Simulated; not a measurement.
**The vacancy V_S (site 1) in SrAl2S4 (Cccm) at charge 0**

One charge state (0) of a vacancy in SrAl2S4 (Cccm), run in a cell of 56 host atoms with 1 S taken out.

Program: an electronic-structure code. Level of theory: plane-wave PAW DFT, PBEsol; relaxation and single points of a defect supercell. Results are calculated unless marked as measured.

**1. The structure**

The cell holds 55 atoms: 8 Sr, 16 Al and 31 S. Cell: a = 14.695 Å, b = 11.978 Å, c = 11.937 Å, α = 75.8°, β = 52.2°, γ = 52.0°. It derives from SrAl2S4 (space group Cccm). Nearest the centre at fractional (0.324, 0.676, 0.591): Al13 at 2.25 Å, Al10 at 2.29 Å, Sr6 at 3.07 Å, Sr2 at 3.07 Å, S29 at 3.27 Å, S28 at 3.42 Å, S30 at 3.63 Å, Al12 at 3.71 Å.

Known beforehand: the electronic dielectric constant, (5.15, 4.65, 4.64), and the static one, (9.32, 8.46, 7.92), from a response run on this crystal (DFPT, PBEsol) at that run's own cell.

The cell's shortest repeat is 11.8 Å.

**2. Relaxing the atoms, PBEsol**

Random displacements of about 0.05 Å break the site symmetry at the start, so that the relaxation can reach a distorted minimum if there is one. Forces are taken at one point at (¼, ¼, ¼).

q0.relax/input.yaml

```yaml
crystal:
  lattice:
    - [0.0, 10.36681709, 10.41477452]
    - [5.91708563, 0.0, 10.41477452]
    - [5.91708563, 10.36681709, 0.0]
  atoms:
    - { symbol: Sr, position: [0.375, 0.875, 0.125] }
    - { symbol: Sr, position: [0.375, 0.875, 0.625] }
    - { symbol: Sr, position: [0.875, 0.375, 0.125] }
    - { symbol: Sr, position: [0.875, 0.375, 0.625] }
    - { symbol: Sr, position: [0.125, 0.625, 0.375] }
    - { symbol: Sr, position: [0.125, 0.625, 0.875] }
    - { symbol: Sr, position: [0.625, 0.125, 0.375] }
    - { symbol: Sr, position: [0.625, 0.125, 0.875] }
    - { symbol: Al, position: [0.11860939, 0.88139061, 0.11981368] }
    - { symbol: Al, position: [0.11860939, 0.88139061, 0.61981368] }
    - { symbol: Al, position: [0.61860939, 0.38139061, 0.11981368] }
    - { symbol: Al, position: [0.61860939, 0.38139061, 0.61981368] }
    - { symbol: Al, position: [0.38139061, 0.61860939, 0.38018632] }
    - { symbol: Al, position: [0.38139061, 0.61860939, 0.88018632] }
    - { symbol: Al, position: [0.88139061, 0.11860939, 0.38018632] }
    - { symbol: Al, position: [0.88139061, 0.11860939, 0.88018632] }
    - { symbol: Al, position: [0.36981368, 0.13018632, 0.36860939] }
    - { symbol: Al, position: [0.36981368, 0.13018632, 0.86860939] }
    - { symbol: Al, position: [0.86981368, 0.63018632, 0.36860939] }
    - { symbol: Al, position: [0.86981368, 0.63018632, 0.86860939] }
    - { symbol: Al, position: [0.13018632, 0.36981368, 0.13139061] }
    - { symbol: Al, position: [0.13018632, 0.36981368, 0.63139061] }
    - { symbol: Al, position: [0.63018632, 0.86981368, 0.13139061] }
    - { symbol: Al, position: [0.63018632, 0.86981368, 0.63139061] }
    - { symbol: S, position: [0.32363615, 0.67636385, 0.09106717] }
    - { symbol: S, position: [0.32363615, 0.67636385, 0.59106717] }
    - { symbol: S, position: [0.82363615, 0.17636385, 0.09106717] }
    - { symbol: S, position: [0.82363615, 0.17636385, 0.59106717] }
    - { symbol: S, position: [0.17636385, 0.82363615, 0.40893283] }
    - { symbol: S, position: [0.17636385, 0.82363615, 0.90893283] }
    - { symbol: S, position: [0.67636385, 0.32363615, 0.40893283] }
    - { symbol: S, position: [0.67636385, 0.32363615, 0.90893283] }
    - { symbol: S, position: [0.34106717, 0.15893283, 0.07363615] }
    - { symbol: S, position: [0.34106717, 0.15893283, 0.57363615] }
    - { symbol: S, position: [0.84106717, 0.65893283, 0.07363615] }
    - { symbol: S, position: [0.84106717, 0.65893283, 0.57363615] }
    - { symbol: S, position: [0.15893283, 0.34106717, 0.42636385] }
    - { symbol: S, position: [0.15893283, 0.34106717, 0.92636385] }
    - { symbol: S, position: [0.65893283, 0.84106717, 0.42636385] }
    - { symbol: S, position: [0.65893283, 0.84106717, 0.92636385] }
    - { symbol: S, position: [0.41743096, 0.91743096, 0.33256904] }
    - { symbol: S, position: [0.41743096, 0.91743096, 0.83256904] }
    - { symbol: S, position: [0.91743096, 0.41743096, 0.33256904] }
    - { symbol: S, position: [0.91743096, 0.41743096, 0.83256904] }
    - { symbol: S, position: [0.08256904, 0.08256904, 0.16743096] }
    - { symbol: S, position: [0.08256904, 0.08256904, 0.66743096] }
    - { symbol: S, position: [0.58256904, 0.58256904, 0.16743096] }
    - { symbol: S, position: [0.58256904, 0.58256904, 0.66743096] }
    - { symbol: S, position: [0.08256904, 0.58256904, 0.16743096] }
    - { symbol: S, position: [0.08256904, 0.58256904, 0.66743096] }
    - { symbol: S, position: [0.58256904, 0.08256904, 0.16743096] }
    - { symbol: S, position: [0.58256904, 0.08256904, 0.66743096] }
    - { symbol: S, position: [0.41743096, 0.41743096, 0.33256904] }
    - { symbol: S, position: [0.41743096, 0.41743096, 0.83256904] }
    - { symbol: S, position: [0.91743096, 0.91743096, 0.33256904] }
    - { symbol: S, position: [0.91743096, 0.91743096, 0.83256904] }
  supercell: [1, 1, 1]
  defects: [{ vacancy: 25 }]
basis:
  ecutwfc: 420
  xc_grid: 2
hamiltonian:
  xc: pbesol
kpoints:
  mp_grid: { grid: [1, 1, 1], shift: [0.25, 0.25, 0.25] }
scf:
  occupations: { method: fixed }
  max_iter: 100
output:
  forces: true
  charged_corrections: { epsilon: [5.15, 4.65, 4.64], static_epsilon: [9.32, 8.46, 7.92] }
relax:
  f_tol: 0.02
  max_steps: 80
  random_displacement: { amplitude: 0.05, seed: 2541 }
checkpoint:
  write: "../q0.relax.run"
  compress: false
  write_wavefunctions: true
  write_every: 100000
```

On the command line:

```sh
$ dft run input.yaml --threads 4 --pin off --max-ram 7536MiB --backend cpu --events-out ev --progress --plain --runs-dir out
```

Numbers of over 12 decimals in the logs are rounded to 6 here.

What it wrote:

```text
[... repeated set-up lines and file paths are left out, and long positions are rounded to six places ...]
Engine: dft, aarch64-unknown-linux-gnu
Pseudopotentials: kind: paw
Pseudopotential: Sr, paw, valence charge 10, recommended cutoff 420 eV (normal), Sr.paw
Pseudopotential: Al, paw, valence charge 3, recommended cutoff 420 eV (normal), Al.paw
Pseudopotential: S, paw, valence charge 6, recommended cutoff 420 eV (normal), S.paw
Functional definition: PBEsol
  exchange = pbesol_x
  correlation = pbesol_c
Crystal: 55 atoms, lattice volume = 1277.713 Å³
Basis set: ecut = 420 eV, 24919 PW (Γ), exchange–correlation on 200×162×160 points (8 copies of the dense FFT grid, shifted against one another)
Bands: 212, of which v1, the nominal top of the filled ones, is band 157 counted from 1 (156 counted from 0)
Symmetry: 1 space group operations
k-points: 1
Non-local potential: Sr, projectors of the file, l = 0: 3, l = 1: 2, l = 2: 2
Non-local potential: Al, projectors of the file, l = 0: 2, l = 1: 2, l = 2: 1
Non-local potential: S, projectors of the file, l = 0: 2, l = 1: 2, l = 2: 2
PAW form: soft (Blöchl's): semilocal exchange-correlation on the pseudo side does not see the compensation charge
PAW frozen core: Sr, regenerated for the run's functional, and the local potential with it (the file was generated under x = pbe(κ = 0.804, μ = 0.219515), c = pbe(β = 0.066725))
PAW frozen core: Al, regenerated for the run's functional, and the local potential with it (the file was generated under x = pbe(κ = 0.804, μ = 0.219515), c = pbe(β = 0.066725))
PAW frozen core: S, regenerated for the run's functional, and the local potential with it (the file was generated under x = pbe(κ = 0.804, μ = 0.219515), c = pbe(β = 0.066725))
PAW one-centre angular grid: Sr, 110 points (default); XC on 64 Gauss nodes
PAW one-centre angular grid: Al, 110 points (default); XC on 64 Gauss nodes
PAW one-centre angular grid: S, 110 points (default); XC on 64 Gauss nodes
Initial density: superposition of atomic densities (neutral atoms: chi_scale 0, normalization atom), corrected by the library's trained network
Initial wavefunctions: pseudopotential atomic-orbital guess
Functional: x = pbesol(κ = 0.804, μ = 0.123457), c = pbesol(β = 0.046)
SCF iter   1: F=—  HF=-63840.464405 eV  |F-HF|=—  |Δ(HF+E_count)|=         —  Δρ=3.76e-3  dr2=3.68e-1  ethr=1.77e-3  ⟨swp⟩=9.0  Hψ=727  notcnv=0  defer=52
preconditioner: auto → Resta (q_TF=auto, 2.159 Å⁻¹)  ε∞=3.4  [insulator: Δε(μ)=1.986 eV  Ē_g=11.499 eV  n_scr=192 (ndim 8)  ℏωp=17.9 eV  f_vac=0.036  ε∞_Penn≈3.4]
SCF iter   2: F=—  HF=-63840.388236 eV  |F-HF|=—  |Δ(HF+E_count)|=   7.62e-2  Δρ=1.58e-3  dr2=6.07e-2  ethr=1.17e-4  ⟨swp⟩=3.0  Hψ=317  notcnv=0  defer=53
SCF iter   3: F=—  HF=-63840.377364 eV  |F-HF|=—  |Δ(HF+E_count)|=   1.09e-2  Δρ=4.56e-4  dr2=4.19e-3  ethr=1.93e-5  ⟨swp⟩=4.0  Hψ=247  notcnv=0  defer=53
SCF iter   4: F=—  HF=-63840.378550 eV  |F-HF|=—  |Δ(HF+E_count)|=   1.19e-3  Δρ=1.14e-4  dr2=3.88e-4  ethr=1.33e-6  ⟨swp⟩=3.0  Hψ=362  notcnv=0  defer=53
SCF iter   5: F=—  HF=-63840.378569 eV  |F-HF|=—  |Δ(HF+E_count)|=   1.89e-5  Δρ=3.88e-5  dr2=3.92e-5  ethr=1.24e-7  ⟨swp⟩=2.0  Hψ=251  notcnv=0  defer=53
SCF iter   6: F=-63840.378586 eV  HF=-63840.378584 eV  |F-HF|=1.38e-6  |Δ(HF+E_count)|=   1.54e-5  Δρ=1.10e-5  dr2=3.52e-6  ethr=3.18e-9  ⟨swp⟩=5.0  Hψ=685  notcnv=0
SCF 1 converged in 6 iterations: F = -63840.378586 eV  dr2 = 3.52e-6
  greatest PAW one-centre occupation: 0.986 electrons in one spin orbital (limit 2), on the Sr atom at site 6 (counted from 0), in its partial waves of l = 0
relax step   1: F+E_penalty+E_count = -63840.37858550 eV  Δ(F+E_penalty+E_count) = +0.000e0 eV  max|allowed force component| = 1.537e0 eV/Å  Δτ_max = 0.0000 Å  (6 SCF iters, dr2 threshold 1.00e-5 eV, accepted)
[... the SCF cycles and remarks between the steps are left out from here to the last step ...]
relax step   2: F+E_penalty+E_count = -63841.16144256 eV  Δ(F+E_penalty+E_count) = -7.829e-1 eV  max|allowed force component| = 5.733e-1 eV/Å  Δτ_max = 0.1947 Å  (5 SCF iters, dr2 threshold 1.00e-4 eV, accepted)
relax step   3: F+E_penalty+E_count = -63841.07949084 eV  Δ(F+E_penalty+E_count) = +8.195e-2 eV  max|allowed force component| = 4.930e-1 eV/Å  Δτ_max = 0.1833 Å  (6 SCF iters, dr2 threshold 2.05e-5 eV, rejected (line search))
relax step   4: F+E_penalty+E_count = -63841.30125262 eV  Δ(F+E_penalty+E_count) = -1.398e-1 eV  max|allowed force component| = 6.410e-2 eV/Å  Δτ_max = 0.0876 Å  (8 SCF iters, accepted)
relax step   5: F+E_penalty+E_count = -63841.30655208 eV  Δ(F+E_penalty+E_count) = -5.299e-3 eV  max|allowed force component| = 3.647e-2 eV/Å  Δτ_max = 0.0348 Å  (7 SCF iters, accepted)
SCF iter   1: F=—  HF=-63841.306646 eV  |F-HF|=—  |Δ(HF+E_count)|=         —  Δρ=2.87e-4  dr2=9.66e-4  ethr=3.20e-6  ⟨swp⟩=5.0  Hψ=398  notcnv=0  defer=53
SCF iter   2: F=—  HF=-63841.306494 eV  |F-HF|=—  |Δ(HF+E_count)|=   1.52e-4  Δρ=1.54e-4  dr2=2.48e-4  ethr=3.08e-7  ⟨swp⟩=1.0  Hψ=220  notcnv=0  defer=53
SCF iter   3: F=—  HF=-63841.306443 eV  |F-HF|=—  |Δ(HF+E_count)|=   5.15e-5  Δρ=2.60e-5  dr2=1.14e-5  ethr=7.89e-8  ⟨swp⟩=2.0  Hψ=298  notcnv=0  defer=50
SCF iter   4: F=—  HF=-63841.307463 eV  |F-HF|=—  |Δ(HF+E_count)|=   1.02e-3  Δρ=6.79e-6  dr2=8.53e-7  ethr=3.62e-9  ⟨swp⟩=2.0  Hψ=311  notcnv=0  defer=47
SCF iter   5: F=-63841.307463 eV  HF=-63841.307463 eV  |F-HF|=2.73e-9  |Δ(HF+E_count)|=   1.74e-7  Δρ=1.95e-6  dr2=8.94e-8  ethr=3.18e-11  ⟨swp⟩=5.0  Hψ=758  notcnv=0
SCF 6 converged in 5 iterations: F = -63841.307463 eV  dr2 = 8.94e-8
relax step   6: F+E_penalty+E_count = -63841.30746269 eV  Δ(F+E_penalty+E_count) = -9.106e-4 eV  max|allowed force component| = 1.602e-2 eV/Å  Δτ_max = 0.0072 Å  (5 SCF iters, accepted)
NSCF: frozen V_eff on 1 k-points
the band table was solved once a step of the walk had ended and its energy, with any forces and stress, was formed, with the checks that follow a solve (1187 applications of the Hamiltonian). They found nothing against the state; [...]
SCF converged after 5 iterations
Free energy (F): -63841.307463 eV
Harris-Foulkes:  -63841.307463 eV  (|F-HF|=2.73e-9)
Internal energy: -63841.307463 eV  (E = F + TS)
E sigma→0 (E₀):  -63841.307463 eV
Fermi energy:    5.257389 eV
--- Per-component energies (eV) ---
  E_band       = -1021.110288
  E_kinetic    = 5668.623314
  E_local      = -10404.606140  (includes V_loc(G=0)·N_el)
  E_nonlocal   = 2673.412872
  E_hartree    = 3039.311260
  E_xc         = -5001.286026
  E_vxc        = -4490.346520  (∫ρ·V_xc dr)
  E_paw        = -46542.757670  (= ΣΔE_a)
  E_vpaw       = -546.817024  (= ΣTr[D̂ρ^β])
  E_aug_tail   = -0.000000  (compensation charges beyond the density's cutoff)
  E_ewald      = -13277.306504
  E_core_change = 3.301432  (= ΣΔE_core)
  E_smearing   = -0.000000  (= −TS)
  E_closure    = -0.000000  (closes the sum)
  Σ components = -63841.307463   (vs F -63841.307463, Δ=0.00e0)
--- Forces (eV/Å), atoms counted from 1 ---
  atom   1  Sr    -0.00563321    -0.00318332     0.00286856
  atom   2  Sr    -0.00054259     0.00122328     0.00381782
  [... 3 atoms left out ...]
  atom   6  Sr    -0.00223456    -0.00096333    -0.00262555
  [... 3 atoms left out ...]
  atom  10  Al    -0.00264663    -0.00257490    -0.00056615
  [... 1 atom left out ...]
  atom  12  Al    -0.00418966     0.00292806     0.00158848
  atom  13  Al     0.00250172     0.00864084    -0.00115921
  [... 14 atoms left out ...]
  atom  28  S      0.00176820     0.00139756     0.00081906
  atom  29  S     -0.00270923     0.00027229     0.00071830
  atom  30  S      0.00024341     0.00350238    -0.00055236
  [... 14 atoms left out ...]
  atom  45  S     -0.00269967    -0.00180122     0.00362233
  [... 9 atoms left out ...]
  atom  55  S     -0.00329009    -0.00157950    -0.00453686
  max |Σ_I F_I| component: 3.40e-5 eV/Å
--- Band table (eV) ---
  k-point 0: bands = ["-29.3567", "-29.3537", "-29.2679", "-29.2639", [... 204 left out ...] "10.4359", "10.4739", "10.5335", "10.5957"]
--- Relaxed structure (6 steps of the walk, 5 accepted, 0 SCFs on fresh bases) ---
  F+E_penalty+E_count = -63841.30746269 eV   max|allowed force component| = 1.602e-2 eV/Å
  atoms:
    - { symbol: Sr, position: [0.374417, 0.872677, 0.126813] }
    - { symbol: Sr, position: [0.373060, 0.880618, 0.625486] }
    [... 3 atoms left out ...]
    - { symbol: Sr, position: [0.119915, 0.627143, 0.879168] }
    [... 3 atoms left out ...]
    - { symbol: Al, position: [0.131529, 0.868389, 0.611394] }
    [... 1 atom left out ...]
    - { symbol: Al, position: [0.621565, 0.378611, 0.616123] }
    - { symbol: Al, position: [0.366398, 0.634584, 0.403572] }
    [... 14 atoms left out ...]
    - { symbol: S, position: [0.168574, 0.831980, 0.404966] }
    - { symbol: S, position: [0.179383, 0.821122, 0.900894] }
    - { symbol: S, position: [0.678353, 0.322133, 0.406231] }
    [... 14 atoms left out ...]
    - { symbol: S, position: [0.086516, 0.076583, 0.664831] }
    [... 9 atoms left out ...]
    - { symbol: S, position: [0.923377, 0.913678, 0.829097] }
```

The job ended after 65 s (4 threads of Arm Neoverse V1, shared host; peak memory 1.8 GiB; 4.2 min of CPU time).

Relaxation path:

```tsv
step	energy less that of the first step (eV)	largest force component (eV/Å)
1	0.0000	1.5375
2	-0.7829	0.5733
3	-0.7009	0.4930
4	-0.9227	0.0641
5	-0.9280	0.0365
6	-0.9289	0.0160
```

Relaxation step 3 was tried and not accepted.

The atoms that moved most (Å, from the sites as typed, ahead of the random displacement, the mean shift of all atoms taken out):

```tsv
atom	dx	dy	dz	length
Al13	0.233	0.087	0.006	0.249
S52	0.117	0.072	0.036	0.142
Al10	-0.127	0.047	-0.005	0.135
S46	0.109	0.070	-0.027	0.132
S28	0.026	-0.122	0.001	0.125
Al11	0.075	0.031	0.002	0.081
S29	-0.062	-0.052	0.001	0.081
S47	-0.039	-0.070	-0.002	0.080
```

The largest force component ends at 0.0160 eV/Å, within the tolerance of 0.02 eV/Å. The energy fell by 0.93 eV, counted from the randomly displaced start.

Neighbours of the ideal centre at the end:

```tsv
atom	distance (Å)
Al13	2.023
Al10	2.179
Sr6	3.115
Sr2	3.119
S29	3.191
S28	3.541
S30	3.644
S45	3.690
S55	3.690
Al12	3.717
```

(Continued in part 2 of 2.)

[Logs are printed without paths, hosts, clocks, repeated set-up lines and the standing remarks that a program may print on its own settings, such as how far it seeks lower states.]

[Hosts, paths, dates, database ids (printed as entryN), source tags and the programs' standing remarks are cut or masked in the printed files.]

[A defect's name tells the site on which it was built; relaxed atoms can leave that site.]

[For some hosts the program warned that the k-mesh of the response run may be too coarse for force constants and the static dielectric constant; such warnings are not shown here.]
